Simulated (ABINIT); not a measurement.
# A GW chain in ABINIT: AlAs (F-43m)

How does a plane-wave GW calculation on AlAs (F-43m) run from the first input to the gap?

Main program and level: ABINIT 10.8.3; PBE and many-body steps on it, plane waves.

**Experimental background.**

- Gap 3.018 eV: lowest direct gap at Gamma; earlier measurement quoted from literature, technique not stated; 300 K; bulk crystal (pure AlAs, literature value used as model input) (quoted in “Simultaneous Measurement of Mid-Infrared Refractive Indices in Thin-Film Heterostructures: Methodology and Results for GaAs/AlGaAs”, 2023, arxiv:2301.08293).

Report form: the programs' logs are mostly left out.

## (1) The structure

Symmetry: F-43m, No. 216, cubic system. The conventional cell has a = 5.661 Å, b = 5.661 Å, c = 5.661 Å, α = 90.00°, β = 90.00°, γ = 90.00°. Nearest to Al lie 4 As at 2.45 Å. Nearest to As lie 4 Al at 2.45 Å. Farther neighbours are not listed.

The cell and positions come from the Crystallography Open Database and are kept as given unless a step says otherwise.

## (2) Ground state

This step: ABINIT 10.8.3; DFT, PBE, plane waves, norm-conserving pseudopotentials.

The ground-state density comes first.

File run.abi:

```
acell 3*1.0 Angstrom
rprim 
  0.000000000000 2.830400000000 2.830400000000
  2.830400000000 0.000000000000 2.830400000000
  2.830400000000 2.830400000000 -0.000000000000
ntypat 2
znucl 13 33
natom 2
typat 1 2
xred 
  0.000000000000 0.000000000000 0.000000000000
  0.250000000000 0.250000000000 0.250000000000
pp_dirpath "pseudos"
pseudos "Al.upf, As.upf"
ecut 44
ngkpt 6 6 6
nshiftk 1
shiftk 0 0 0
kptopt 1
chksymbreak 0
nband 18
occopt 1
tolvrs 1e-10
nstep 60
prtwf 0
optforces 0
optstress 0
indata_prefix "in"
outdata_prefix "out"
tmpdata_prefix "tmp"
```

Run with:

```bash
$ OMP_NUM_THREADS=1 mpirun -n 8 abinit run.abi > log
```

Elapsed: 7.7 s, on 8 MPI ranks of Arm Neoverse V2, shared host; peak memory 0.66 GiB.

This step gave:

```yaml
total_energy: -8370.2986 eV
gap: 1.436 eV
k_of_the_valence_top: 0, 0, 0
k_of_the_conduction_bottom: 0.5, 0.5, 0
least_direct_gap: 2.044 eV
```

The gap is indirect, with the least direct gap 0.61 eV higher.

## (3) Bands along the symmetry lines

The cheap functional maps the bands first; the places of the edges decide which points the dearer methods must see.

File run.abi:

```
acell 3*1.0 Angstrom
rprim 
  0.000000000000 2.830400000000 2.830400000000
  2.830400000000 0.000000000000 2.830400000000
  2.830400000000 2.830400000000 -0.000000000000
ntypat 2
znucl 13 33
natom 2
typat 1 2
xred 
  0.000000000000 0.000000000000 0.000000000000
  0.250000000000 0.250000000000 0.250000000000
pp_dirpath "pseudos"
pseudos "Al.upf, As.upf"
ecut 44
iscf -2
irdden 1
kptopt 0
nkpt 50
kpt 
  0.00000000 0.00000000 0.00000000
  -0.06250000 -0.06250000 0.00000000
  -0.12500000 -0.12500000 0.00000000
  -0.18750000 -0.18750000 0.00000000
  -0.25000000 -0.25000000 0.00000000
  -0.31250000 -0.31250000 0.00000000
  -0.37500000 -0.37500000 0.00000000
  -0.43750000 -0.43750000 0.00000000
  -0.50000000 -0.50000000 0.00000000
  -0.48437500 -0.48437500 0.03125000
  -0.46875000 -0.46875000 0.06250000
  -0.45312500 -0.45312500 0.09375000
  -0.43750000 -0.43750000 0.12500000
  -0.42187500 -0.42187500 0.15625000
  -0.40625000 -0.40625000 0.18750000
  -0.39062500 -0.39062500 0.21875000
  -0.37500000 -0.37500000 0.25000000
  -0.37500000 0.00000000 0.37500000
  -0.32812500 0.00000000 0.32812500
  -0.28125000 0.00000000 0.28125000
  -0.23437500 0.00000000 0.23437500
  -0.18750000 0.00000000 0.18750000
  -0.14062500 0.00000000 0.14062500
  -0.09375000 0.00000000 0.09375000
  -0.04687500 0.00000000 0.04687500
  0.00000000 0.00000000 0.00000000
  0.00000000 0.00000000 0.06250000
  0.00000000 0.00000000 0.12500000
  0.00000000 0.00000000 0.18750000
  0.00000000 0.00000000 0.25000000
  0.00000000 0.00000000 0.31250000
  0.00000000 0.00000000 0.37500000
  0.00000000 0.00000000 0.43750000
  -0.00000000 -0.00000000 0.50000000
  -0.06250000 -0.03125000 0.46875000
  -0.12500000 -0.06250000 0.43750000
  -0.18750000 -0.09375000 0.40625000
  -0.25000000 -0.12500000 0.37500000
  -0.31250000 -0.15625000 0.34375000
  -0.37500000 -0.18750000 0.31250000
  -0.43750000 -0.21875000 0.28125000
  -0.50000000 -0.25000000 0.25000000
  -0.50000000 -0.28125000 0.21875000
  -0.50000000 -0.31250000 0.18750000
  -0.50000000 -0.34375000 0.15625000
  -0.50000000 -0.37500000 0.12500000
  -0.50000000 -0.40625000 0.09375000
  -0.50000000 -0.43750000 0.06250000
  -0.50000000 -0.46875000 0.03125000
  -0.50000000 -0.50000000 0.00000000
istwfk *1
nband 20
nbdbuf 2
tolwfr 1e-08
nstep 40
prtwf 0
prtvol 0
indata_prefix "in"
outdata_prefix "out"
tmpdata_prefix "tmp"
```

Elapsed: 12 s, on 8 MPI ranks; peak memory 0.58 GiB.

Numbers from this step:

```yaml
gap: 1.436 eV
k_of_the_valence_top: 0, 0, 0
k_of_the_conduction_bottom: -0.5, -0.5, 0
least_direct_gap: 2.044 eV
```

The gap is 1.436 eV, as in the run before at this level.

The electronic bands at the labelled points (eV, zero at the top of the highest filled band):

```tsv
point	band 10	band 11	band 12	band 13	band 14	band 15	band 16	band 17
Γ	-11.87	0.00	0.00	0.00	2.04	4.29	4.29	4.29
halfway	-11.10	-3.21	-1.34	-1.34	2.59	3.78	6.84	6.84
X	-9.91	-5.43	-2.17	-2.17	1.44	2.30	10.32	10.32
halfway	-9.90	-5.35	-2.71	-2.08	1.80	3.03	9.53	9.58
U	-9.94	-5.17	-3.41	-1.80	2.24	4.98	8.18	8.33
jump to K	-9.94	-5.17	-3.41	-1.80	2.24	4.98	8.18	8.33
halfway	-11.03	-3.68	-2.00	-0.46	3.71	4.97	5.18	5.93
Γ	-11.87	0.00	0.00	0.00	2.04	4.29	4.29	4.29
halfway	-11.30	-3.39	-0.48	-0.48	2.61	4.92	4.92	6.45
L	-10.46	-5.57	-0.83	-0.83	2.14	4.69	4.69	7.76
halfway	-10.20	-5.26	-2.69	-1.54	3.67	4.25	6.69	7.66
W	-9.88	-5.08	-3.18	-2.82	4.33	5.65	5.71	6.07
halfway	-9.89	-5.28	-2.69	-2.54	2.50	3.41	8.13	8.86
X	-9.91	-5.43	-2.17	-2.17	1.44	2.30	10.32	10.32
```

## (4) Empty states on the mesh, 4×4×4 mesh, 94 bands

The sums over transitions need many empty states on a uniform mesh; this step solves for them.

File run.abi:

```
acell 3*1.0 Angstrom
rprim 
  0.000000000000 2.830400000000 2.830400000000
  2.830400000000 0.000000000000 2.830400000000
  2.830400000000 2.830400000000 -0.000000000000
ntypat 2
znucl 13 33
natom 2
typat 1 2
xred 
  0.000000000000 0.000000000000 0.000000000000
  0.250000000000 0.250000000000 0.250000000000
pp_dirpath "pseudos"
pseudos "Al.upf, As.upf"
ecut 44
ngkpt 4 4 4
nshiftk 1
shiftk 0 0 0
kptopt 1
chksymbreak 0
iscf -2
irdden 1
istwfk *1
nband 94
nbdbuf 8
tolwfr 1e-09
nstep 60
prtvol 0
indata_prefix "in"
outdata_prefix "out"
tmpdata_prefix "tmp"
```

Wall time 13 s (8 MPI ranks); peak memory 0.6 GiB; 1.7 min of CPU time.

Numbers from this step:

- gap: 1.436 eV
- k of the valence top: 0, 0, 0
- k of the conduction bottom: 0.5, 0.5, 0
- least direct gap: 2.044 eV
- k points computed: 8
- lowest point of the top converged band, above the valence top: 70.0661 eV

On this mesh the gap is 1.436 eV.

## (5) Screening, 4×4×4 mesh, 86 bands, screening to 136.1 eV

The RPA dielectric matrix is built and inverted for each q.

This step: RPA screening on PBE, plane waves, norm-conserving pseudopotentials.

Edit run.abi of step 4 so:

```diff
@@ -20,10 +20,11 @@
 chksymbreak 0
-iscf -2
-irdden 1
 istwfk *1
-nband 94
-nbdbuf 8
-tolwfr 1e-09
-nstep 60
-prtvol 0
+occopt 1
+irdwfk 1
+optdriver 3
+nband 86
+ecuteps 5
+inclvkb 2
+awtr 1
+symchi 1
 indata_prefix "in"
```

It took 13 s on 8 MPI ranks; peak memory 1.4 GiB; 1.7 min of CPU time.

This step gave:

- ε∞ with local fields, on this mesh, along the program's q direction: 14.21
- the same without local fields: 15.95
- plasma frequency: 28.12 eV
- plane waves in the screening matrix: 169

Local fields lower ε∞ by 11 %. On a Γ-centred mesh this coarse the value itself is usually too large, while a short band sum pulls it down.

## (6) Self-energy, 4×4×4 mesh, 86 bands, screening to 136.1 eV

The self-energy is evaluated for the states that the input lists, and the levels follow from it, in one-shot runs by the linearised quasiparticle equation.

This step: G0W0 on PBE, plane waves, norm-conserving pseudopotentials.

Edit run.abi of step 5 so:

```diff
@@ -23,8 +23,17 @@
 irdwfk 1
-optdriver 3
+optdriver 4
 nband 86
+gwcalctyp 0
+ecutsigx 44
+symsigma 1
+nkptgw 2
+kptgw 
+  0.0000000000 0.0000000000 0.0000000000
+  0.5000000000 0.5000000000 0.0000000000
+bdgw 
+  11 17
+  12 15
 ecuteps 5
-inclvkb 2
-awtr 1
-symchi 1
+irdscr 1
+ppmodel 1
 indata_prefix "in"
```

Elapsed: 4.4 s, on 8 MPI ranks; peak memory 0.99 GiB; 34 s of CPU time.

This step gave:

| Property | Result |
| --- | --- |
| G0W0 gap on the points computed | 1.863 eV |
| starting gap on the mesh | 1.436 eV |
| k of the valence top | 0, 0, 0 |
| k of the conduction bottom | 0.5, 0.5, 0 |
| Z at the valence top | 0.786 |
| Z at the conduction bottom | 0.803 |
| least direct G0W0 gap on the computed points | 2.769 eV |

The gap on the mesh goes from 1.44 eV to 1.86 eV, a correction of +0.43 eV.

Limits: finite bands, cutoff and mesh; no spin-orbit coupling; coarse k mesh. v1 is the top filled band, c1 the lowest empty one. The levels before and after the correction (eV, zero at the valence-band top of each column):

```tsv
	conduction bottom	valence top
Kohn-Sham	1.44	0.00
G0W0	1.86	0.00
```

```tsv
	level	energy (eV)
Kohn-Sham	Γ v3-v1	0.000
Kohn-Sham	Γ c1	2.044
Kohn-Sham	Γ c2-c4	4.293
Kohn-Sham	(0.5 0.5 0) v2-v1	-2.173
Kohn-Sham	(0.5 0.5 0) c1	1.436
Kohn-Sham	(0.5 0.5 0) c2	2.301
G0W0	Γ v3-v1	0.000
G0W0	Γ c1	2.769
G0W0	Γ c2-c4	4.903
G0W0	(0.5 0.5 0) v2-v1	-2.396
G0W0	(0.5 0.5 0) c1	1.863
G0W0	(0.5 0.5 0) c2	2.868
```

## (7) Where the time went

Times are wall times on 8 MPI ranks of Arm Neoverse V2, shared host, good to a factor of about two.

```tsv
step	time	share	memory (GiB)
ground state	7.7 s	15 %	0.66
bands along the symmetry lines	12 s	23 %	0.58
empty states on the mesh	13 s	26 %	0.6
screening	13 s	26 %	1.4
self-energy	4.4 s	9 %	0.99
```

## (8) What came out

| Item | Value |
| --- | --- |
| PBE gap | 1.44 eV, indirect |
| G0W0 gap on the mesh | 1.86 eV |
| GW settings | 4×4×4 mesh, 86 bands, screening to 136.1 eV, Godby-Needs plasmon pole |
| known limits | not at the basis limit; no spin-orbit coupling; coarse k mesh |

In words: G0W0 moves the gap on the mesh from 1.44 eV to 1.86 eV (+0.43 eV), with Z of 0.79 and 0.80 at the edges. Local fields lower the RPA ε∞ on this mesh from 15.95 to 14.21; a Γ-centred mesh this coarse tends to raise both, most where the direct gap is narrow, while a short band sum lowers them. Only 2 of the mesh's irreducible points were corrected, so a valley elsewhere could overtake. Against experiment, by G0W0@PBE: the direct gap of 2.77 eV lies −0.25 eV from the measured 3.018 eV (direct, 300 K, quoted 2023). An exciton line or allowed optical edge lies below the quasiparticle gap by the binding energy; a forbidden edge can push the onset above it. The calculation has static nuclei and no excitons; a measured gap holds zero-point and thermal motion, which mostly lowers it. Bands and cutoff are finite, so the gap is not at the basis limit. The miss can reach some tenths of an eV and take either sign; the mesh is an error of its own. In the G0W0 run levels were corrected at 2 k points alone, so a gap called «on the mesh» is the least over those, and an edge elsewhere would be missed. The 4×4×4 mesh is coarse for this cell, which bears on the long-range parts of exchange and screening. The many-body steps are scalar-relativistic: spin-orbit coupling is not in them.

[Paths, hosts, dates, memory and timing lines, banners, echoed tables and standing remarks are left out of the program output.]

[Logs are printed without paths, hosts, clocks, repeated set-up lines and the standing remarks that a program may print on its own settings, such as how far it seeks lower states.]

[Runs of the session that timed out or met a known fault of the program may be left out.]

[Hosts, paths, dates, database ids (printed as entryN), source tags and the programs' standing remarks are cut or masked in the printed files.]

[G0W0 gaps are taken among the corrected bands and points alone; a level outside them can change the order at an edge.]

[Where the unnamed code stands beside ABINIT at settings called matched, ABINIT's density can come from a denser mesh and the files from another edition; pairs whose starting gaps differed by over 0.03 eV were left out, so agreement reads better than it is.]
